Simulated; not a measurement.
## Bands by layer and vacuum level of monolayer HgBr2

How far below the vacuum do the levels of monolayer HgBr2 lie, and where along the normal do they sit? Spin–orbit coupling is left out of the bands unless a step names it.

Program: an electronic-structure code. Level of theory: DFT, r2SCAN, plane-wave PAW, default files, scalar-relativistic. Results are calculated unless marked as measured.

### 1. The starting structure

Symmetry: P3, No. 143, trigonal system. Conventional cell: a = 7.184 Å, b = 7.184 Å, c = 6.827 Å, α = 90.00°, β = 90.00°, γ = 120.00°. Nearest to Hg lie 6 Br at 2.82 to 2.93 Å. Nearest to Hg lie 6 Br at 2.86 to 2.89 Å. Hg has 6 Br at 2.81 to 2.94 Å nearest. Nearest to Br lie 3 Hg at 2.82 to 2.94 Å. Nearest to Br lie 3 Hg at 2.81 to 2.93 Å. Farther neighbours and most contacts between anions are not listed.

### 2. The crystal that the slab is cut from

The crystal itself, as given and without relaxation, is the reference for what the surface changes.

File input.yaml:

```yaml
crystal:
  lattice:
    - [7.1838422869, 0.0, 0.0]
    - [-3.5919211434, 6.2213899172, 0.0]
    - [0.0, 0.0, 6.826969]
  atoms:
    - { symbol: Hg, position: [0.6666666667, 0.3333333333, 0.451394] }
    - { symbol: Hg, position: [0.0, 0.0, 0.472207] }
    - { symbol: Hg, position: [0.3333333333, 0.6666666667, 0.509248] }
    - { symbol: Br, position: [0.6589183333, 0.6704176667, 0.24564] }
    - { symbol: Br, position: [0.6719103333, 0.0105076667, 0.709777] }
    - { symbol: Br, position: [0.3295823333, 0.9885006667, 0.24564] }
    - { symbol: Br, position: [0.3385973333, 0.3280896667, 0.709777] }
    - { symbol: Br, position: [0.9894923333, 0.6614026667, 0.709777] }
    - { symbol: Br, position: [0.0114993333, 0.3410816667, 0.24564] }
kpoints:
  mp_grid: { grid: [6, 6, 4] }
scf:
  occupations: { method: fermi_dirac, width: 0.02 }
  n_extra_bands: 16
hamiltonian:
  xc: r2scan
  pseudopotentials: { kind: paw }
output:
  forces: true
  stress: true
  efg: { contact_densities: true }
  dos:
    projected: true
    de: 0.05
    e_range: [-30, 12]
    nscf_kmesh: { grid: [6, 6, 6] }
```

Started as:

```console
dft run input.yaml --threads 4 --pin off --max-ram 12288MiB --backend cpu --events-out ev --progress --plain --runs-dir out
```

Numbers of over 12 decimals in the logs are rounded to 6 here.

The log of the run:

```text
scf.n_extra_bands = 16 over 51 filled bands (N_el = 102.0): the run solves 67 bands
Hg: output.efg is read without spin–orbit coupling, which moves field gradients at and beside such atoms by some per cent and up to a factor of two; PAW files take it under magnetization.noncollinear and magnetization.spin_orbit
Engine: dft, aarch64-unknown-linux-gnu
Pseudopotentials: kind: paw
Pseudopotential: Hg, paw, valence charge 20, recommended cutoff 500 eV (meta_gga), Hg.paw
Pseudopotential: Br, paw, valence charge 7, recommended cutoff 500 eV (meta_gga), Br.paw
Functional definition: r2SCAN
  parameter k0 = 0.174
  parameter k1 = 0.065
  parameter a1 = 4.9479
  exchange = r2scan_x(k0 = k0, k1 = k1, a1 = a1)
  correlation = r2scan_c
Crystal: 9 atoms, lattice volume = 305.121 Å³
Basis set: ecut = 500 eV, 7723 PW (Γ), exchange–correlation on 216×216×200 points (64 copies of the dense FFT grid, shifted against one another)
Bands: 67, of which v1, the nominal top of the filled ones, is band 51 counted from 1 (50 counted from 0)
Symmetry: 3 space group operations
Space group: P3 (ITA 143), of the structure as read, at distance tolerance 6.7e-5 Å
k-points: 30 of 144 (time reversal used)
Non-local potential: Hg, projectors of the file, l = 0: 3, l = 1: 2, l = 2: 2, l = 3: 1
Non-local potential: Br, projectors of the file, l = 0: 2, l = 1: 2, l = 2: 2
PAW form: soft (Blöchl's): semilocal exchange-correlation on the pseudo side does not see the compensation charge
PAW frozen core: Hg, regenerated for the run's functional (the file was generated under x = pbe(κ = 0.804, μ = 0.219515), c = pbe(β = 0.066725))
PAW frozen core: Br, regenerated for the run's functional (the file was generated under x = pbe(κ = 0.804, μ = 0.219515), c = pbe(β = 0.066725))
PAW one-centre angular grid: Hg, 590 points (default); XC on 160 Gauss nodes
PAW one-centre angular grid: Br, 302 points (default); XC on 160 Gauss nodes
Initial density: superposition of atomic densities (neutral atoms: chi_scale 0, normalization atom), corrected by the library's trained network
Initial wavefunctions: pseudopotential atomic-orbital guess
Functional: x = r2scan, c = r2scan; τ floored in thin density (d = 2e-4 eV/Å³)
SCF iter   1: F=—  HF=-58245.317555 eV  |F-HF|=—  |Δ(HF+E_count)|=         —  Δρ=5.77e-3  dr2=1.20e-1  dr2_τ=1.22e-1  ethr=1.77e-3  ⟨swp⟩=9.4  Hψ=10061  notcnv=0  defer=25
preconditioner: auto → Resta (q_TF=auto, 2.273 Å⁻¹)  ε∞=3.3  [insulator: Δε(μ)=2.075 eV  Ē_g=12.261 eV  σ=0.020 eV  W_gap=1.00  n_scr=70 (ndim 8)  ℏωp=18.8 eV  f_vac=0.183  D(μ)=0.00/eV (n_scr^D=0)  ε∞_Penn≈3.3]
SCF iter   2: F=—  HF=-58245.322577 eV  |F-HF|=—  |Δ(HF+E_count)|=   5.02e-3  Δρ=2.62e-3  dr2=1.42e-2  dr2_τ=2.83e-3  ethr=1.18e-4  ⟨swp⟩=2.5  Hψ=3424  notcnv=0  defer=306
SCF iter   3: F=—  HF=-58245.325097 eV  |F-HF|=—  |Δ(HF+E_count)|=   2.52e-3  Δρ=8.04e-4  dr2=2.22e-3  dr2_τ=1.67e-4  ethr=1.40e-5  ⟨swp⟩=2.5  Hψ=3186  notcnv=0  defer=306
SCF iter   4: F=—  HF=-58245.325173 eV  |F-HF|=—  |Δ(HF+E_count)|=   7.59e-5  Δρ=1.66e-4  dr2=1.04e-4  dr2_τ=1.63e-5  ethr=2.18e-6  ⟨swp⟩=2.0  Hψ=2353  notcnv=0  defer=306
SCF iter   5: F=—  HF=-58245.325210 eV  |F-HF|=—  |Δ(HF+E_count)|=   3.69e-5  Δρ=6.08e-5  dr2=8.60e-6  dr2_τ=5.11e-7  ethr=1.02e-7  ⟨swp⟩=2.8  Hψ=3077  notcnv=0  defer=306
SCF iter   6: F=—  HF=-58245.325181 eV  |F-HF|=—  |Δ(HF+E_count)|=   2.89e-5  Δρ=8.44e-6  dr2=3.20e-7  dr2_τ=2.37e-8  ethr=8.43e-9  ⟨swp⟩=2.0  Hψ=2579  notcnv=0  defer=306
SCF iter   7: F=-58245.325182 eV  HF=-58245.325182 eV  |F-HF|=2.14e-8  |Δ(HF+E_count)|=   4.66e-7  Δρ=2.47e-6  dr2=2.81e-8  dr2_τ=1.72e-9  ethr=9.80e-11  ⟨swp⟩=11.6  Hψ=11003  notcnv=0
SCF 1 converged in 7 iterations: F = -58245.325182 eV  dr2 = 2.81e-8
  greatest PAW one-centre occupation: 1.001 electrons in one spin orbital (limit 2), on the Hg atom at site 2 (counted from 0), in its partial waves of l = 1
NSCF: frozen V_eff on 44 k-points
SCF converged after 7 iterations
Free energy (F): -58245.325182 eV
Harris-Foulkes:  -58245.325182 eV  (|F-HF|=2.14e-8)
Internal energy: -58245.325182 eV  (E = F + TS)
E sigma→0 (E₀):  -58245.325182 eV
Fermi energy:    3.824342 eV
--- Per-component energies (eV) ---
  E_band       = -1926.589645
  E_kinetic    = 2601.086922
  E_local      = -15024.633591  (includes V_loc(G=0)·N_el)
  E_nonlocal   = 650.473871
  E_hartree    = 6369.240058
  E_xc         = -2117.707214
  E_vxc        = -1539.651471  (∫ρ·V_xc dr)
  E_paw        = -43538.347692  (= ΣΔE_a)
  E_vpaw       = -1445.692886  (= ΣTr[D̂ρ^β])
  E_aug_tail   = 0.001157  (compensation charges beyond the density's cutoff)
  E_vtau       = 93.328543  (kinetic-family band-sum trace: ∫τ·v_τ [+ j·A + Jᵃ·Aᵃ] dr)
  E_ewald      = -7184.042747
  E_core_change = -1.395945  (= ΣΔE_core)
  E_smearing   = -0.000000  (= −TS)
  E_closure    = -0.000000  (closes the sum)
  Σ components = -58245.325182   (vs F -58245.325182, Δ=0.00e0)
--- Forces (eV/Å), atoms counted from 1 ---
  atom   1  Hg    -0.00000000    -0.00000000     0.03767073
  atom   2  Hg    -0.00000000     0.00000000     0.01759248
  atom   3  Hg     0.00000000    -0.00000000    -0.04924681
  atom   4  Br     0.07494167    -0.00971706     0.16478817
  atom   5  Br     0.03038090    -0.04122673    -0.16679337
  atom   6  Br    -0.02905561     0.06975992     0.16478817
  atom   7  Br    -0.05089385    -0.00569726    -0.16679337
  atom   8  Br     0.02051295     0.04692400    -0.16679337
  atom   9  Br    -0.04588606    -0.06004285     0.16478817
  max |Σ_I F_I| component: 7.87e-7 eV/Å
--- Stress (GPa, compression-positive) ---
       -1.585248      -0.000000       0.000000
        0.000000      -1.585248       0.000000
        0.000000       0.000000      -1.155563
  P = ⅓ Tr σ = -1.4420 GPa (-14.420 kbar)
--- PAW observables at the nuclei: V_zz in 10²¹ V/m², potentials from the cell's mean, atoms counted from 1 ---
  atom   1  Hg V_zz =    +3.803334   η = 0.0000   by run symmetry: allowed
            electrostatic potential = -16784.663918 V   contact ρ = 14122750.032766 e/Å³
  atom   2  Hg V_zz =    +2.777898   η = 0.0000   by run symmetry: allowed
            electrostatic potential = -16784.661240 V   contact ρ = 14122748.191157 e/Å³
  atom   3  Hg V_zz =    +4.399099   η = 0.0000   by run symmetry: allowed
            electrostatic potential = -16784.668806 V   contact ρ = 14122751.114853 e/Å³
  atom   4  Br V_zz =    -7.975491   η = 0.8283   by run symmetry: allowed
            electrostatic potential = -4906.274048 V   contact ρ = 293006.381291 e/Å³
  atom   5  Br V_zz =    +7.717032   η = 0.9356   by run symmetry: allowed
            electrostatic potential = -4906.276940 V   contact ρ = 293006.366368 e/Å³
  atom   6  Br V_zz =    -7.975491   η = 0.8283   by run symmetry: allowed
            electrostatic potential = -4906.274048 V   contact ρ = 293006.381294 e/Å³
  atom   7  Br V_zz =    +7.717032   η = 0.9356   by run symmetry: allowed
            electrostatic potential = -4906.276940 V   contact ρ = 293006.366368 e/Å³
  atom   8  Br V_zz =    +7.717032   η = 0.9356   by run symmetry: allowed
            electrostatic potential = -4906.276940 V   contact ρ = 293006.366366 e/Å³
  atom   9  Br V_zz =    -7.975491   η = 0.8283   by run symmetry: allowed
            electrostatic potential = -4906.274048 V   contact ρ = 293006.381291 e/Å³
--- Band table (eV; the first three rows and the last of 30) ---
  k-point 0: bands = [... 47 lower, 2.2127, 2.2622, 2.7315, 2.7315, 4.8289, 5.7743, 5.7875, 8.5401, ... 12 higher]
  k-point 1: bands = [... 47 lower, 2.3933, 2.3944, 2.7588, 2.7589, 5.2031, 5.8845, 5.8963, 8.4821, ... 12 higher]
  k-point 2: bands = [... 47 lower, 2.5575, 2.5575, 2.7841, 2.7841, 5.5485, 5.9942, 6.0046, 8.3966, ... 12 higher]
  k-point 29: bands = [... 47 lower, 2.5567, 2.6772, 2.6778, 2.6791, 5.7527, 5.7795, 5.8048, 9.0030, ... 12 higher]
```

Run time: 60 s. Hardware: 4 threads of Arm Neoverse V2, shared host; peak memory 1.7 GiB; 3.9 min of CPU time.

The column dr2 measures how far the density is from self-consistency, as an energy; F and HF (Harris–Foulkes) agree once it is small.

This step gave:

```yaml
free_energy: -58245.3252 eV
fermi_energy: 3.824 eV
symmetry_operations: 3
pressure: -1.442 GPa
gap_on_the_k_mesh: 2.045 eV
zero_of_energy: valence-band maximum
share_of_occupied_states_in_no_projected_shell: 0.0064 of the occupied states in the window
```

Maxima picked by a test of local sharpness, so broad peaks and shoulders can be missing; peaks within 0.45 eV of a curve's cut are left out. Valence peaks, by row:

```csv
photon energy (eV),binding energy (eV),height (% of the maximum within 13 eV),main shell,its share (%)
21.2,5.357,100,Hg 5d,92.34
21.2,3.657,21.99,Br 4p,73.4
21.2,1.407,61.47,Br 4p,96.99
21.2,0.3074,83.33,Br 4p,93.27
150,13.81,32.15,Br 4s,97.73
150,5.357,100,Hg 5d,93.49
150,3.657,19.99,Br 4p,57.42
150,1.407,44.46,Br 4p,95.33
150,0.3074,61.11,Br 4p,90.44
1254,13.81,10.64,Br 4s,94.18
1254,5.357,100,Hg 5d,97.59
1254,3.757,11.43,Hg 5d,53.11
1254,1.407,17.9,Br 4p,89.14
1254,0.3074,26.76,Br 4p,77.73
1487,13.81,10.54,Br 4s,94.11
1487,5.357,100,Hg 5d,97.71
1487,3.757,11.21,Hg 5d,54.24
1487,1.407,16.91,Br 4p,88.49
1487,0.3074,25.48,Br 4p,76.58
5950,13.81,16.03,Br 4s,95.59
5950,5.357,100,Hg 5d,97.93
5950,3.757,11.67,Hg 5d,52.21
5950,1.457,13.26,Br 4p,84.21
5950,0.3074,20.63,Br 4p,70.75
```

The spectra weight each projected shell by its atomic cross section (Dirac–Hartree–Slater) and angular factor, for unpolarised light with the analyser at 45° from the beam. Broadening, on top of any smearing of the DOS itself: a Gaussian of 0.6 eV and a Lorentzian of 0.05 eV plus 0.08 times the binding energy (full widths), Fermi edge at 77 K. Curves are cut 10 eV under the photon energy, above any shell that the free atom's threshold puts out of reach, or at the lower edge of the window: 11.2 eV at 21.2 eV, 15.7 eV at 150 eV, 15.7 eV at 1253.6 eV, 15.7 eV at 1486.7 eV and 15.7 eV at 5950 eV. Dipole terms alone, which is rough above 3 keV; no background, satellites or final-state effects.

How the area divides among the shells (%):

```csv
shell,21.2 eV,150 eV,1253.6 eV,1486.7 eV,5950 eV
Hg 5d,41.9,40.0,66.0,67.0,66.3
Br 4s,0.0,20.7,10.4,10.5,16.0
Br 4p,57.8,38.5,22.9,21.8,16.1
```

### 3. Relaxation

System of this step: HgBr2. The cell holds 9 atoms: 6 Br and 3 Hg. Its edges and angles: a = 7.184 Å, b = 7.184 Å, c = 18.169 Å, α = 90.0°, β = 90.0°, γ = 120.0°. It derives from HgBr2. How the cell was made: sheets cut from a layered crystal; 1 sheet. Regions: L1, 3 atoms (3 Br); L2, 3 atoms (3 Hg); L3, 3 atoms (3 Br). Vacuum lies along c.

The cut or typed positions aren't at rest, and spectra shift with geometry, so the relaxation comes first. A dispersion term is on.

File input.yaml:

```yaml
crystal:
  lattice:
    - [7.183842287, 0.0, 0.0]
    - [-3.591921143, 6.221389917, 0.0]
    - [0.0, 0.0, 18.1686489108]
  atoms:
    - { symbol: Br, position: [0.005243667, 0.677174333, 0.587201006] }
    - { symbol: Br, position: [0.671930667, 0.994756333, 0.587201006] }
    - { symbol: Br, position: [0.322825667, 0.328069333, 0.587201006] }
    - { symbol: Hg, position: [0.666666667, 0.333333333, 0.511851139] }
    - { symbol: Hg, position: [0.333333333, 0.666666667, 0.497932781] }
    - { symbol: Hg, position: [0.0, 0.0, 0.490112183] }
    - { symbol: Br, position: [0.992251667, 0.337084333, 0.412798994] }
    - { symbol: Br, position: [0.662915667, 0.655167333, 0.412798994] }
    - { symbol: Br, position: [0.344832667, 0.007748333, 0.412798994] }
kpoints:
  mp_grid: { grid: [3, 3, 1] }
scf:
  occupations: { method: fermi_dirac, width: 0.02 }
  n_extra_bands: 9
hamiltonian:
  xc: r2scan
  pseudopotentials: { kind: paw }
  dispersion: d3bj
output:
  forces: true
  write_potential: true
  volumetric_format: []
relax:
  f_tol: 0.03
  max_steps: 45
```

The log of the run:

```text
Warning: the engine holds no damping parameters fitted to this dispersion correction and functional, so the run takes those fitted to r2scan beside the three-body term, which d3bj leaves out (hamiltonian.dispersion, under Limitations)
[...]
Crystal: 9 atoms, lattice volume = 812.020 Å³
Basis set: ecut = 500 eV, 20521 PW (Γ), exchange–correlation on 216×216×540 points (64 copies of the dense FFT grid, shifted against one another)
Bands: 60, of which v1, the nominal top of the filled ones, is band 51 counted from 1 (50 counted from 0)
Symmetry: 3 space group operations
[...]
k-points: 3 of 9 (time reversal used)
[...]
SCF iter   1: F=—  HF=-58245.914274 eV  |F-HF|=—  |Δ(HF+E_count)|=         —  Δρ=3.37e-3  dr2=9.60e-2  dr2_τ=1.21e-1  ethr=1.77e-3  ⟨swp⟩=13.3  Hψ=938  notcnv=0
[...]
SCF iter   6: F=-58245.926176 eV  HF=-58245.926177 eV  |F-HF|=7.65e-7  |Δ(HF+E_count)|=   8.66e-6  Δρ=5.44e-6  dr2=1.11e-6  dr2_τ=5.35e-8  ethr=3.33e-9  ⟨swp⟩=9.0  Hψ=1465  notcnv=0
SCF 1 converged in 6 iterations: F = -58245.926176 eV  dr2 = 1.11e-6
[...]
relax step   1: F+E_penalty+E_count = -58245.92617598 eV  Δ(F+E_penalty+E_count) = +0.000e0 eV  max|allowed force component| = 2.120e-1 eV/Å  Δτ_max = 0.0000 Å  (6 SCF iters, dr2 threshold 2.25e-5 eV, accepted)
[...]
iter 1 solved again at ethr=2.08e-5 eV; its pass at ethr=3.10e-3 eV (dr2=2.12e-2 eV) is discarded
[...]
SCF iter   6: F=-58245.947656 eV  HF=-58245.947656 eV  |F-HF|=5.13e-7  |Δ(HF+E_count)|=   1.48e-6  Δρ=9.70e-6  dr2=1.46e-6  dr2_τ=8.28e-8  ethr=2.75e-9  ⟨swp⟩=11.0  Hψ=1483  notcnv=0
SCF 2 converged in 6 iterations: F = -58245.947656 eV  dr2 = 1.46e-6
[...]
relax step   2: F+E_penalty+E_count = -58245.94765559 eV  Δ(F+E_penalty+E_count) = -2.148e-2 eV  max|allowed force component| = 1.635e-1 eV/Å  Δτ_max = 0.0872 Å  (6 SCF iters, dr2 threshold 2.81e-6 eV, accepted)
SCF iter   1: F=—  HF=-58245.976758 eV  |F-HF|=—  |Δ(HF+E_count)|=         —  Δρ=5.25e-4  dr2=1.99e-3  dr2_τ=6.75e-2  ethr=3.34e-5  ⟨swp⟩=6.0  Hψ=459  notcnv=0  defer=11
[...]
SCF iter   6: F=-58245.964474 eV  HF=-58245.964474 eV  |F-HF|=8.77e-8  |Δ(HF+E_count)|=   1.27e-7  Δρ=4.86e-6  dr2=3.21e-7  dr2_τ=1.55e-8  ethr=1.64e-9  ⟨swp⟩=10.3  Hψ=1397  notcnv=0
SCF 3 converged in 6 iterations: F = -58245.964474 eV  dr2 = 3.21e-7
relax step   3: F+E_penalty+E_count = -58245.96447439 eV  Δ(F+E_penalty+E_count) = -1.682e-2 eV  max|allowed force component| = 9.136e-2 eV/Å  Δτ_max = 0.0341 Å  (6 SCF iters, dr2 threshold 1.67e-6 eV, accepted)
[...]
relax step   4: F+E_penalty+E_count = -58245.97418456 eV  Δ(F+E_penalty+E_count) = -9.710e-3 eV  max|allowed force component| = 1.243e-2 eV/Å  Δτ_max = 0.1236 Å  (7 SCF iters, dr2 threshold 2.61e-6 eV, accepted)
[...]
relax step   5: F+E_penalty+E_count = -58245.97418491 eV  Δ(F+E_penalty+E_count) = -3.489e-7 eV  max|allowed force component| = 1.329e-2 eV/Å  Δτ_max = 0.0000 Å  (2 SCF iters, accepted)
SCF iter   1: F=—  HF=-58245.781141 eV  |F-HF|=—  |Δ(HF+E_count)|=         —  Δρ=1.33e-3  dr2=4.11e-3  dr2_τ=4.26e-1  ethr=4.92e-5  ⟨swp⟩=5.3  Hψ=444  notcnv=0  defer=11
[...]
SCF iter   7: F=-58245.974515 eV  HF=-58245.974515 eV  |F-HF|=1.51e-8  |Δ(HF+E_count)|=   5.97e-8  Δρ=2.38e-6  dr2=4.92e-8  dr2_τ=1.58e-9  ethr=9.80e-11  ⟨swp⟩=10.0  Hψ=1306  notcnv=0
SCF 6 converged in 7 iterations: F = -58245.974515 eV  dr2 = 4.92e-8
relax step   6: F+E_penalty+E_count = -58245.97451471 eV  Δ(F+E_penalty+E_count) = -3.298e-4 eV  max|allowed force component| = 9.259e-3 eV/Å  Δτ_max = 0.0387 Å  (7 SCF iters, accepted)
NSCF: frozen V_eff on 3 k-points
the search or the solves at the SCF's close seem to have found levels that the self-consistency loop had missed (the run counts 1). By its estimate they hold under 1e-12 electrons; where the run keeps them, the occupations were computed again with them
[...]
SCF iter   2: F=-58245.974515 eV  HF=-58245.974515 eV  |F-HF|=3.19e-9  |Δ(HF+E_count)|=   4.39e-9  Δρ=1.12e-6  dr2=6.46e-9  dr2_τ=1.68e-9  ethr=4.82e-11  ⟨swp⟩=9.0  Hψ=1149  notcnv=0
SCF 7 converged in 2 iterations: F = -58245.974515 eV  dr2 = 6.46e-9
[...]
the band table was solved once a step of the walk had ended and its energy, with any forces and stress, was formed, with the checks that follow a solve (891 applications of the Hamiltonian). They found nothing against the state; the energy, forces and stress were not computed again (output.eigenvalues in the input reference)
WARN: The output density's exchange-correlation potential varies sharply where the density is thin. Do not read a vacuum level from v_tot or v_xc, or from such a field of the output density. On a cell that repeats whose density bears no net charge and no dipole along the vacuum's axis use v_es (v_loc + v_h of the components); under efield.dipole_correction with no amplitude use v_es + v_field, which holds any externa [...]
SCF converged after 2 iterations
Free energy (F): -58245.974515 eV
[...]
Internal energy: -58245.974515 eV  (E = F + TS)
E sigma→0 (E₀):  -58245.974515 eV
Fermi energy:    -2.314703 eV
[...]
--- Forces (eV/Å), atoms counted from 1 ---
  atom   1  Br     0.00042347     0.00819499    -0.00155580
  atom   2  Br     0.00688534    -0.00446423    -0.00155580
  atom   3  Br    -0.00730881    -0.00373076    -0.00155580
  atom   4  Hg    -0.00000000    -0.00000000    -0.00547523
  atom   5  Hg     0.00000000     0.00000000     0.00106628
  atom   6  Hg     0.00000000     0.00000000     0.00452294
  atom   7  Br    -0.00924392     0.00206194     0.00152340
  atom   8  Br     0.00283627    -0.00903644     0.00152340
  atom   9  Br     0.00640765     0.00697450     0.00152340
  max |Σ_I F_I| component: 1.68e-5 eV/Å
--- Band table (eV) ---
  k-point 0: bands = [... 47 lower, -3.8961, -3.8961, -3.5595, -3.5595, -1.0850, -0.2707, -0.2693, 2.1141, ... 5 higher]
  k-point 1: bands = [... 47 lower, -3.7761, -3.7745, -3.7682, -3.7201, -0.6009, -0.5408, -0.3464, 3.1480, ... 5 higher]
  k-point 2: bands = [... 47 lower, -3.9143, -3.6367, -3.6364, -3.6363, -0.5479, -0.5471, -0.5454, 2.9987, ... 5 higher]
--- Relaxed structure (6 steps of the walk, 6 accepted, 0 SCFs on fresh bases) ---
  F+E_penalty+E_count = -58245.97451471 eV   max|allowed force component| = 9.259e-3 eV/Å
  atoms:
    - { symbol: Br, position: [-0.000437593, 0.665964, 0.584928] }
    - { symbol: Br, position: [0.666402, 1.000438, 0.584928] }
    - { symbol: Br, position: [0.334036, 0.333598, 0.584928] }
    - { symbol: Hg, position: [0.666667, 0.333333, 0.499714] }
    - { symbol: Hg, position: [0.333333, 0.666667, 0.500049] }
    - { symbol: Hg, position: [-2.0594878637631567e-17, 1.707456119408073e-17, 0.500201] }
    - { symbol: Br, position: [1.000524, 0.333126, 0.415049] }
    - { symbol: Br, position: [0.666874, 0.667398, 0.415049] }
    - { symbol: Br, position: [0.332602, -0.000524069, 0.415049] }
```

It took 56 s on 4 threads; peak memory 2.3 GiB; 3.6 min of CPU time.

Relaxation path:

| step | energy less that of the first step (eV) | largest force component (eV/Å) |
| --- | --- | --- |
| 1 | 0.0000 | 0.2120 |
| 2 | -0.0215 | 0.1635 |
| 3 | -0.0383 | 0.0914 |
| 4 | -0.0480 | 0.0124 |
| 5 | -0.0480 | 0.0133 |
| 6 | -0.0483 | 0.0093 |

Forces are held to the 3 operations that the run works with; a distortion that breaks them can't arise in this run.

The atoms that moved most (Å):

```csv
atom,dx,dy,dz,length
Hg4,0.000,0.000,-0.221,0.221
Hg6,0.000,0.000,0.183,0.183
Br8,-0.015,0.076,0.041,0.088
Br9,-0.058,-0.051,0.041,0.088
Br7,0.074,-0.025,0.041,0.088
Br2,-0.060,0.035,-0.041,0.081
Br1,-0.001,-0.070,-0.041,0.081
Br3,0.061,0.034,-0.041,0.081
```

A gap read on the k-mesh alone can miss the band edges.

This step gave:

- free energy: -58245.9745 eV
- Fermi energy: -2.315 eV
- gap on the k-mesh: 2.475 eV
- ionisation potential, upper face: 7.383 eV
- upper vacuum level less the lowest empty level (Kohn–Sham affinity): 4.908 eV
- ionisation potential, lower face: 7.383 eV

The relaxation ends 5.4 meV an atom lower, with a largest force component of 0.0093 eV/Å.

(Part 1 of 3 ends here.)

[Logs are printed without paths, hosts, clocks, repeated set-up lines and the standing remarks that a program may print on its own settings, such as how far it seeks lower states.]

[Hosts, paths, dates, database ids (printed as entryN), source tags and the programs' standing remarks are cut or masked in the printed files.]

[Maps of the electrostatic potential energy from the program leave out the sawtooth potential of an applied field or a dipole correction, so their vacuum need not be flat; work functions include it.]
